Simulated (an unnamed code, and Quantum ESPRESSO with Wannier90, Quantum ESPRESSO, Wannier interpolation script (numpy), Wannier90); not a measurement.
# Do two codes agree on the Hall response of Rh?

Aim: run one cell of Rh through two programs and see how far the Hall conductivities agree.

Calculated with the unnamed code, and Quantum ESPRESSO with Wannier90; PBE, plane waves, spinors with spin–orbit coupling; Wannier interpolation.

The database entry behind the starting cell differs from later determinations by our own check (an axis about 0.2 % short against later determinations), so it need not match the best structure at ambient conditions.

## 1. Set-up

Symmetry: Fm-3m, No. 225, cubic system. Conventional cell: a = 3.796 Å, b = 3.796 Å, c = 3.796 Å, α = 90.00°, β = 90.00°, γ = 90.00°. Nearest to Rh lie 12 Rh at 2.68 Å.

The cell is taken from the Crystallography Open Database. 

## 2. Self-consistent run, the unnamed code

Without spin–orbit coupling the spin Hall conductivity of a non-magnetic crystal vanishes, so the run uses two-component states. It also sets the energy scale for the windows of the Wannier step. A path through the zone is solved too, as a test for the model.

The input, input.yaml:

```yaml
crystal:
  lattice:
    - [0.0, 1.89785, 1.89785]
    - [1.89785, 0.0, 1.89785]
    - [1.89785, 1.89785, 0.0]
  atoms:
    - { symbol: Rh, position: [0.0, 0.0, 0.0] }
kpoints:
  mp_grid: { grid: [9, 9, 9] }
  band_path:
    path:
      - [0.0, 0.0, 0.0]
      - [0.5, 0.0, 0.5]
      - [0.625, 0.25, 0.625]
      - [0.375, 0.375, 0.75]
      - [0.0, 0.0, 0.0]
      - [0.5, 0.5, 0.5]
    npoints: 15
scf:
  occupations: { method: fermi_dirac, width: 0.05 }
  n_extra_bands: 11
  max_iter: 120
hamiltonian:
  xc: pbe
  pseudopotentials: { kind: nc_fr }
magnetization:
  noncollinear: true
  spin_orbit: true
basis:
  ecutwfc: 960.0
output:
  write_bands: true
  eigenvalues: true
checkpoint:
  write: ck
```

The run is started by

```bash
$ dft run input.yaml --threads 2 --pin off --max-ram 6144MiB --backend cpu --events-out ev --progress --plain --runs-dir out
```

Numbers of over 12 decimals in the logs are rounded to 6 here.

What it wrote:

```text
Warning: basis.ecutwfc = 960 eV is below the records' recommended 1197.300995 eV, and the density's cutoff is lower with it unless basis.ecutrho_ratio is high enough to keep the records' density cutoff: compare with a run at a higher cutoff
scf.n_extra_bands = 11 over 17 filled bands (N_el = 17.0): the run solves 28 bands
Engine: dft, x86_64-unknown-linux-gnu
Pseudopotentials: kind: nc_fr
[...]
k-point 0: bands = [... 13 lower, 19.6354, 19.8893, 19.8893, 21.8543, 21.8543, 21.8543, 21.8543, 39.0072, ... 7 higher]
  k-point 1: bands = [... 13 lower, 19.7900, 20.0288, 20.0288, 21.7412, 21.7412, 21.7960, 21.7960, 39.6638, ... 7 higher]
  k-point 2: bands = [... 13 lower, 19.9465, 20.2712, 20.2712, 21.7927, 21.7927, 21.9674, 21.9674, 38.8802, ... 7 higher]
  k-point 34: bands = [... 13 lower, 19.3656, 21.7342, 21.7342, 23.6419, 23.6419, 30.5814, 30.5814, 33.5706, ... 7 higher]
[key lines of the parts left out:]
SCF converged after 7 iterations
Magnetization: |M| = 0.0000 μB,  M = (+0.0000, +0.0000, +0.0000) μB
Free energy (F): -3191.344939 eV
Fermi energy:    22.791392 eV
```

Run time: 3.3 s. Hardware: 2 threads of Intel Xeon 6975P-C (Granite Rapids), shared host; peak memory 0.39 GiB; 6.2 s of CPU time.

This step gave:

- Fermi energy: 22.79 eV

The run, held to time reversal, converged; its Fermi energy lies at 22.79 eV on this program's zero.

The cutoff lies under the one recommended for these potentials, to save time; total energies need not be converged at it.

## 3. Wannier functions

The dense sums are done on a tight-binding model made from this coarse mesh. The frozen window covers the Fermi energy, where the model has to be best; the outer window reaches high to give the trial orbitals states to project on.

Trial orbitals: Rh 5s, Rh 5p and Rh 4d (18 spinor functions). The windows are counted from the Fermi energy of the run before: outer to 43.5 eV above it, frozen to 3.0 eV.

input.yaml, the sections that differ from step 2:

```yaml
kpoints:
  mp_grid: { grid: [9, 9, 9] }
checkpoint:
  read: ck
  post_process_only: true
output:
  wannier:
    kmesh: [6, 6, 6]
    projections:
      - { species: Rh, l: s, shell: 5 }
      - { species: Rh, l: p, shell: 5 }
      - { species: Rh, l: d, shell: 4 }
    seedname: w
    disentanglement: { window: [14.69, 66.3], frozen_window: [14.69, 25.79] }
# crystal, scf, hamiltonian, magnetization, basis: as in step 2
```

What it wrote:

```text
[...]
Rh: the file doesn't list 5p, so it is added from the neutral free atom
[...]
Crystal: 1 atoms, lattice volume = 13.671 Å³
Basis set: ecut = 960 eV, 941 PW (Γ)
Bands: 28, of which v1, the nominal top of the filled ones, is band 17 counted from 1 (16 counted from 0)
Symmetry: 48 space group operations + 48 with time reversal
[...]
k-points: 35 of 729
[...]
--- Band table (eV; the first three rows and the last of 35) ---
  k-point 0: bands = [... 13 lower, 19.6354, 19.8893, 19.8893, 21.8543, 21.8543, 21.8543, 21.8543, 39.0072, ... 7 higher]
  k-point 1: bands = [... 13 lower, 19.7900, 20.0288, 20.0288, 21.7412, 21.7412, 21.7960, 21.7960, 39.6638, ... 7 higher]
  k-point 2: bands = [... 13 lower, 19.9465, 20.2712, 20.2712, 21.7927, 21.7927, 21.9674, 21.9674, 38.8802, ... 7 higher]
  k-point 34: bands = [... 13 lower, 19.3656, 21.7342, 21.7342, 23.6419, 23.6419, 30.5814, 30.5814, 33.5706, ... 7 higher]
[key lines of the parts left out:]
Magnetization: |M| = 0.0000 μB,  M = (+0.0000, +0.0000, +0.0000) μB
Free energy (F): -3191.344939 eV
Fermi energy:    22.791392 eV
```

The job ended after 10 s (2 threads; peak memory 0.81 GiB).

The run warns that some states missed the solver's threshold; the test on the path below shows whether that reached the model.

The run wrote the overlaps, projections and energies for the next step.

## 4. Interpolation on dense meshes

Now the model is summed over the zone. Several meshes show the convergence; the finer ones use the symmetry of the state to skip equivalent points.

A script picks the subspace from the projections, lowers the spread by a short descent, and takes spin and orbital operators from the orthonormalised projections. Pairs of states closer than 0.02 eV are damped in the spin and orbital sums (the key broadening serves the optics alone). Meshes are rounded to multiples of the Wannier mesh, and the results are averaged over the point group, which imposes its zeros and equalities. The tops of the windows are set anew from the energies on the Wannier mesh. The key l_leaves_out drops the listed p shells from the orbital operator. 

The input, berry.in:

```
seed = w
model = projections
fermi_energy = 22.79139
temperature = 300
threads = 2
electrons = 9
meshes = 42 42 42  96 96 96  144 144 144
reduce_mesh = true
outer_window = 14.69 65.20
frozen_window = 14.69 25.79
subspace_iterations = 15
spread_steps = 150
start = atomic
l_leaves_out = 2  # p shells of the metals
broadening = 0.1
bands_file = bands.tsv
path = 0 0 0  0.5 0 0.5  0.625 0.25 0.625  0.375 0.375 0.75  0 0 0  0.5 0.5 0.5
check_window = 1.5
```

The run is started by

```bash
$ python berry.py berry.in
```

What it wrote:

```text
Wannier interpolation of Berry-phase quantities

 bands 46, functions 18, k-points 216 (6 6 6), neighbours 8
 states in the outer window: 30 to 36; frozen: 10 to 12
 subspace: Omega_I = 14.1679 A^2 after 15 iterations; least singular value of the projections 4.14e-02; spread descent 15 steps; share on the trial orbitals 0.9878
 total spread 23.0199 A^2
   n      centre (A)                     spread (A^2)
   1    0.0000    0.0000    0.0000     1.6932
   2    0.0000    0.0000    0.0000     1.6932
   3    0.0000    0.0000    0.0000     2.0967
   4    0.0000    0.0000    0.0000     2.0967
   5    0.0000    0.0000    0.0000     2.0967
   6    0.0000    0.0000    0.0000     2.0967
[...]
sums are averaged over 96 operations of the point group (48 with time reversal)
 Fermi level of the model for 9 electrons at 300 K: 22.8493 eV (+58 meV from the typed one)

 bands on the path within 1.5 eV of the Fermi level: miss against the run's own, r.m.s. 23.1 meV, largest 268 meV (674 levels)
 model ready after 8 s

 anomalous Hall conductivity at the Fermi level (S/cm)
   mesh            T = 0: yz          zx          xy    |  T: yz          zx          xy       seconds   points summed
   42   42   42          0.0         0.0         0.0  |         0.0         0.0         0.0      17.0     74088
   96   96   96          0.0         0.0         0.0  |         0.0         0.0         0.0       7.4     31320
  144  144  144          0.0         0.0         0.0  |         0.0         0.0         0.0      21.3     89208
 mesh 42 42 42: spin Hall z:xy x:yz y:zx    1001.3    1001.3    1001.3; orbital    4106.5    4106.5    4106.5; Nernst   0.000   0.000   0.000
 mesh 96 96 96: spin Hall z:xy x:yz y:zx    1008.6    1008.6    1008.6; orbital    4104.9    4104.9    4104.9; Nernst   0.000   0.000   0.000
 mesh 144 144 144: spin Hall z:xy x:yz y:zx    1010.2    1010.2    1010.2; orbital    4109.4    4109.4    4109.4; Nernst   0.000   0.000   0.000
 largest part removed by the averaging on the shifted mesh 42 42 42 (noise of model and mesh): ahc 0, shc 12, ohc 23

 at the Fermi level, T = 300 K: states below 9.000, density of states 1.272 /eV a cell
[...]
plasma energies xx yy zz (eV):    9.820    9.820    9.820
[...]
spin Hall conductivity ((hbar/e) S/cm); rows current, columns field
   x         0.0        0.0        0.0
             0.0        0.0     1010.2
             0.0    -1010.2        0.0
   y         0.0        0.0    -1010.2
             0.0        0.0        0.0
          1010.2        0.0        0.0
   z         0.0     1010.2        0.0
         -1010.2        0.0        0.0
             0.0        0.0        0.0
 orbital (atom-centred) Hall conductivity ((hbar/e) S/cm); rows current, columns field
   x         0.0        0.0        0.0
             0.0        0.0     4109.4
             0.0    -4109.4        0.0
   y         0.0        0.0    -4109.4
             0.0        0.0        0.0
          4109.4        0.0        0.0
   z         0.0     4109.4        0.0
         -4109.4        0.0        0.0
             0.0        0.0        0.0
[...]
done after 54 s
```

It took 54 s on 2 threads; peak memory 0.33 GiB; 1.7 min of CPU time.

Counting electrons on the dense mesh moves the Fermi energy by +58 meV from the typed one; the mesh and smearing of the self-consistent run and the miss of the model all enter. All sums of the script use the moved value.

The model follows the run's bands within 1.5 eV of the Fermi energy to 23 meV r.m.s. and 268 meV at worst, inside the 50 and 400 meV that were set as limits.

On the meshes from coarse to fine the spin Hall component z:xy at 300 K reads 1001, 1009 and 1010 (hbar/e) S/cm. The last step changes it by under 1 %, so at the Fermi energy the sum has settled for this model.

T = 300 K, mesh [144, 144, 144]. The spin Hall conductivity, z:xy = x:yz = y:zx by shift of the Fermi energy, zero at the neutral filling:

```csv
shift of the Fermi energy (eV),"spin Hall conductivity, z:xy = x:yz = y:zx ((hbar/e) S/cm)"
-1.50,-179
-1.40,-145
-1.35,-134
-1.25,-139
-1.20,-173
-1.10,-289
-1.00,-206
-0.95,-122
-0.85,-20.2
-0.75,57.8
-0.70,95.8
-0.60,174
-0.55,213
-0.45,295
-0.35,372
-0.30,425
-0.20,567
-0.10,758
-0.05,875
0.00,1010
0.05,1151
0.10,1290
0.20,1468
0.30,1447
0.35,1403
0.45,1379
0.55,1320
0.60,1222
0.70,966
0.75,890
0.85,722
0.95,552
1.00,470
1.10,349
1.20,298
1.25,282
1.35,253
1.40,241
1.50,220
```

## 5. Self-consistent run, Quantum ESPRESSO

The second program starts from the same cell.

The input, scf.in:

```
&control
  calculation = 'scf', prefix = 'w', outdir = './tmp', pseudo_dir = './pseudo'
/
&system
  ibrav = 0, nat = 1, ntyp = 1
  ecutwfc = 75
  occupations = 'smearing', smearing = 'fd', degauss = 0.003675
  nbnd = 29
  noncolin = .true., lspinorb = .true.
/
&electrons
  conv_thr = 1e-09, mixing_beta = 0.4, mixing_mode = 'plain', electron_maxstep = 100
/
CELL_PARAMETERS angstrom
 0.00000000 1.89785000 1.89785000
 1.89785000 0.00000000 1.89785000
 1.89785000 1.89785000 0.00000000
ATOMIC_SPECIES
 Rh 1.0 Rh.upf
ATOMIC_POSITIONS crystal
 Rh 0.00000000 0.00000000 0.00000000
K_POINTS automatic
 9 9 9 0 0 0
```

The run is started by

```bash
$ OMP_NUM_THREADS=1 mpirun -n 2 pw.x -nk 2 -in scf.in > scf.out
```

What it wrote:

```text
[excerpt: banner, timings and solver notes left out]
Program PWSCF v.7.5 starts
     bravais-lattice index     =            0
     lattice parameter (alat)  =       5.0720  a.u.
     unit-cell volume          =      92.2597 (a.u.)^3
     number of atoms/cell      =            1
     number of atomic types    =            1
     number of electrons       =        17.00
     number of Kohn-Sham states=           29
[...]
Called by electrons:
     Called by c_bands:
     Called by *egterg:
     Called by h_psi:
     General routines
     Parallel routines
=------------------------------------------------------------------------------=
   JOB DONE.
=------------------------------------------------------------------------------=
=------------------------------------------------------------------------------=
   JOB DONE.
=------------------------------------------------------------------------------=
[key lines of the parts left out:]
!    total energy              =    -234.56124227 Ry
the Fermi energy is    22.7923 ev
convergence has been achieved in   8 iterations
```

Hardware: 2 MPI ranks.

Read from the output:

* Fermi energy: 22.79 eV

The run, held to time reversal, converged; its Fermi energy lies at 22.79 eV on this program's zero.

## 6. Non-self-consistent run

This interface needs every point of a uniform mesh, without symmetry, and many empty states for the outer window.

The input, nscf.in:

```
&control
  calculation = 'nscf', prefix = 'w', outdir = './tmp', pseudo_dir = './pseudo', verbosity = 'low'
/
&system
  ibrav = 0, nat = 1, ntyp = 1
  ecutwfc = 75
  occupations = 'smearing', smearing = 'fd', degauss = 0.003675
  nbnd = 46
  noncolin = .true., lspinorb = .true.
  nosym = .true., noinv = .true.
/
&electrons
  conv_thr = 1e-09, mixing_beta = 0.4, mixing_mode = 'plain', electron_maxstep = 100, diago_full_acc = .true.
/
CELL_PARAMETERS angstrom
 0.00000000 1.89785000 1.89785000
 1.89785000 0.00000000 1.89785000
 1.89785000 1.89785000 0.00000000
ATOMIC_SPECIES
 Rh 1.0 Rh.upf
ATOMIC_POSITIONS crystal
 Rh 0.00000000 0.00000000 0.00000000
K_POINTS crystal
216
 0.0000000000 0.0000000000 0.0000000000 0.00462963
 0.0000000000 0.0000000000 0.1666666667 0.00462963
 0.0000000000 0.0000000000 0.3333333333 0.00462963
 ... (the rest of the uniform mesh)
```

The run is started by

```bash
$ OMP_NUM_THREADS=1 mpirun -n 2 pw.x -nk 2 -in nscf.in > nscf.out
```

What it wrote:

```text
[excerpt: banner, timings and solver notes left out]
[banner, memory and clock lines left out]
     bravais-lattice index     =            0
     lattice parameter (alat)  =       5.0720  a.u.
     unit-cell volume          =      92.2597 (a.u.)^3
     number of atoms/cell      =            1
     number of atomic types    =            1
     number of electrons       =        17.00
     number of Kohn-Sham states=           46
     kinetic-energy cutoff     =      75.0000  Ry
     charge density cutoff     =     300.0000  Ry
[...]
Dense  grid:     7991 G-vectors     FFT dimensions: (  27,  27,  27)
     The potential is recalculated from file :
     ./tmp/w.save/charge-density
     Starting wfcs are   20 randomized atomic wfcs +   26 random wfcs
     Band Structure Calculation
     End of band structure calculation
     Number of k-points >= 100: set verbosity='high' to print the bands.
     the Fermi energy is    22.6702 ev
     (compare with:    22.7923 eV, computed in scf)
     XML data file, pseudopotentials, collected wavefunctions
```

Hardware: 2 MPI ranks.

## 7. The interface to Wannier90

Overlaps between neighbouring points give spreads and the position operator; the spin matrices serve the spin current.

The input, pw2wan.in:

```
&inputpp
  outdir = './tmp', prefix = 'w', seedname = 'w'
  write_mmn = .true., write_amn = .true., write_spn = .true., spn_formatted = .true.
/
```

The run is started by

```bash
$ OMP_NUM_THREADS=1 mpirun -n 2 pw2wannier90.x -in pw2wan.in > pw2wannier90.out
```

What it wrote:

```text
[excerpt: banner, timings and solver notes left out]
[banner, memory and clock lines left out]
     Reading nscf_save data
     ./tmp/w.save/
     IMPORTANT: XC functional enforced from input :
     Exchange-correlation= PBE
                           (   1   4   3   4   0   0   0)
     Any further DFT definition will be discarded
     Please, verify this is what you really want
     Reading collected, re-writing distributed wavefunctions
      Spin CASE ( non-collinear )
  Wannier mode is: standalone
  -----------------
  *** Reading nnkp
  -----------------
[...]
0.000000    0.000000    0.000000  1  1  1    1.000000
[... cut ...]
  *** Compute  A projections
  Number of local k points =      216
  AMN calculated
  ---------------
  *** Compute  M
  ---------------
  Number of local k points =      216
  MMN calculated
  ------------------
  *** Compute  Spin
  ------------------
  Number of local k points =      216
  SPIN calculated
  *** Orbital terms are not computed
  *** SHC terms are not computed
  ----------------
  *** Write bands
  ----------------
  *** Plot info is not printed
  *** Parity info is not printed
  ------------
  *** Stop pp
  ------------
     Internal routines:
     Internal routines:
```

## 8. Wannier90

The subspace is chosen for smoothness across the zone with the frozen states kept; with no localisation steps the functions are the projections of the trial orbitals on that subspace.

The input, w.win:

```
num_wann = 18
num_bands = 38
exclude_bands = 1-8
dis_win_max = 65.16
dis_froz_max = 25.79
dis_num_iter = 100
dis_conv_tol = 1e-7
dis_mix_ratio = 0.8
num_iter = 0
conv_tol = 1e-6
conv_window = 4
num_print_cycles = 50
guiding_centres = true
spinors = true
spn_formatted = true
write_u_matrices = true
begin projections
f=0.000000,0.000000,0.000000:s;p;d
end projections
begin unit_cell_cart
ang
 0.00000000 1.89785000 1.89785000
 1.89785000 0.00000000 1.89785000
 1.89785000 1.89785000 0.00000000
end unit_cell_cart
begin atoms_frac
Rh 0.00000000 0.00000000 0.00000000
end atoms_frac
mp_grid = 6 6 6
begin kpoints
 0.0000000000 0.0000000000 0.0000000000
 0.0000000000 0.0000000000 0.1666666667
 0.0000000000 0.0000000000 0.3333333333
 ... (the rest of the uniform mesh)
end kpoints
```

The run is started by

```bash
$ OMP_NUM_THREADS=1 mpirun -n 2 wannier90.x w > wannier90.out
```

What it wrote:

```text
[excerpt: banners, tables of k-points and intermediate centres left out]
                                    SYSTEM
                                    ------
                              Lattice Vectors (Ang)
                    a_1     0.000000   1.897850   1.897850
                    a_2     1.897850   0.000000   1.897850
                    a_3     1.897850   1.897850   0.000000
                   Unit Cell Volume:      13.67148  (Ang^3)
                        Reciprocal-Space Vectors (Ang^-1)
                    b_1    -1.655343   1.655343   1.655343
[...]
 All done: wannier90 exiting
```

Numbers from this step:

- gauge-invariant spread: 14.16 Å²
- diagonal spread: 9.67e-4 Å²
- off-diagonal spread: 10.80 Å²
- total spread: 24.96 Å²

Interpolated by postw90 (geninterp) along a path through the zone, the model misses the run's bands near the Fermi energy by 22 meV r.m.s. (157 meV at most).

(Continued in part 2 of 2.)

[Logs and program files are shortened in this print: banners, set-up blocks, solver, clock and traceback lines can be left out without a mark of their own.]

[Logs are printed without paths, hosts, clocks, repeated set-up lines and the standing remarks that a program may print on its own settings, such as how far it seeks lower states.]

[Hosts, paths, dates, database ids (printed as entryN), source tags and the programs' standing remarks are cut or masked in the printed files.]

[Where a cell is said to come from a database of computed structures, the database is the Materials Project.]

[Lattice constants of own cells that a recipe calls measured were typed without a cited source.]
